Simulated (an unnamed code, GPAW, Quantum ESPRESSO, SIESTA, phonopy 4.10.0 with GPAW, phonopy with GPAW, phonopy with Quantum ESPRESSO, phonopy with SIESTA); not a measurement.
## MgS: vibrational entropy S against temperature, fitted and tested on a withheld row

System: MgS, 1 Mg and 1 S in the cell, space group F-43m. Cell as run: a = 3.956, b = 3.956, c = 3.956 Å, angles 60.0, 60.0, 60.0°, 2 atoms.

Method: DFT LDA, scalar-relativistic, plane waves, GPAW PAW setups (phonopy 4.10.0 with GPAW 26.7.0). Settings shared by all rows: cutoff 650 eV, smearing width 0.01 eV, 3×3×3 k-mesh, own relaxed cell on, 2×2×2 supercell, displacement 0.02 Å, n displaced cells 2. These are harmonic frequencies at zero temperature: anharmonic shifts and linewidths and thermal expansion are left out. The q mesh stands for a supercell only 7.9 Å across, so branches between the solved wavevectors are rough. The structure comes from a database and need not be the phase that is stable at ambient conditions.

Harmonic thermodynamic functions per atom, summed by phonopy over a mesh off the zone centre; melting is ignored.

The table, with one value held back:

```csv
temperature (K),vibrational entropy S (J/mol-atom/K)
0,0.00
50,2.20
100,7.20
200,17.55
300,25.85
400,?
500,37.56
600,41.92
700,45.66
800,48.91
900,51.80
1000,54.39
```

**Question.** What vibrational entropy S should the row at temperature = 400 K hold? Fit a suitable law to the other rows.

**Law.** At high temperature the harmonic entropy is S = 3R [ln(T/θ₀) + 1] + b/T², with kθ₀ the geometric mean of ħω, so S − 3R ln T is a straight line in 1/T² (3R = 24.943 J/(mol K), T in K). Only rows from 300 K up are used. In symbols, S − 3R ln T = c0 + c1 (10⁴/T²), with vibrational entropy S in J/mol-atom/K.

**Fit.** Least squares on 7 rows: the means are 0.0338953 for 10⁴/T² and -117.554 for S − 3R ln T; the sums about the means are Sxx = 0.00758787 and Sxy = 0.111647. So c1 = Sxy/Sxx = 14.7138 and c0 = -117.554 − c1 × 0.0338953 = -118.053.

| temperature (K) | 10⁴/T² | S − 3R ln T | computed | fit | computed − fit |
| --- | --- | --- | --- | --- | --- |
| 300 | 0.11111 | -116.4217 | 25.85 | 25.854 | -0.004 |
| 500 | 0.04 | -117.4535 | 37.56 | 37.549 | 0.011 |
| 600 | 0.027778 | -117.6412 | 41.92 | 41.917 | 0.003 |
| 700 | 0.020408 | -117.7462 | 45.66 | 45.653 | 0.007 |
| 800 | 0.015625 | -117.8269 | 48.91 | 48.914 | -0.004 |
| 900 | 0.012346 | -117.8749 | 51.80 | 51.804 | -0.004 |
| 1000 | 0.01 | -117.9129 | 54.39 | 54.397 | -0.007 |

The intercept is 3R (1 − ln θ₀), so θ₀ = exp(1 − c0/3R) = 309 K, or 215 cm⁻¹.

**Prediction.** At temperature = 400 K, 10⁴/T² = 0.0625, the fit gives S − 3R ln T = -117.1334, so the law predicts 32.314 J/mol-atom/K. The computed value is 32.33 J/mol-atom/K, 0.016 above the prediction (under 0.1 % of it). The row lies between fitted rows, so this is an interpolation.

Run time: 93 s on 4 MPI ranks of Intel Xeon 6975P-C (Granite Rapids), shared host (GPAW, forces on displaced supercells, LDA, MgS, 2 atoms in the unit cell, k-mesh 3×3×3, supercell 2×2×2).

[Host names and launcher messages were left out of these logs when they were recorded.]

[Logs are printed without paths, hosts, clocks, repeated set-up lines and the standing remarks that a program may print on its own settings, such as how far it seeks lower states.]

[Hosts, paths, dates, database ids (printed as entryN), source tags and the programs' standing remarks are cut or masked in the printed files.]

[This study's Quantum ESPRESSO runs used version 7.5.]
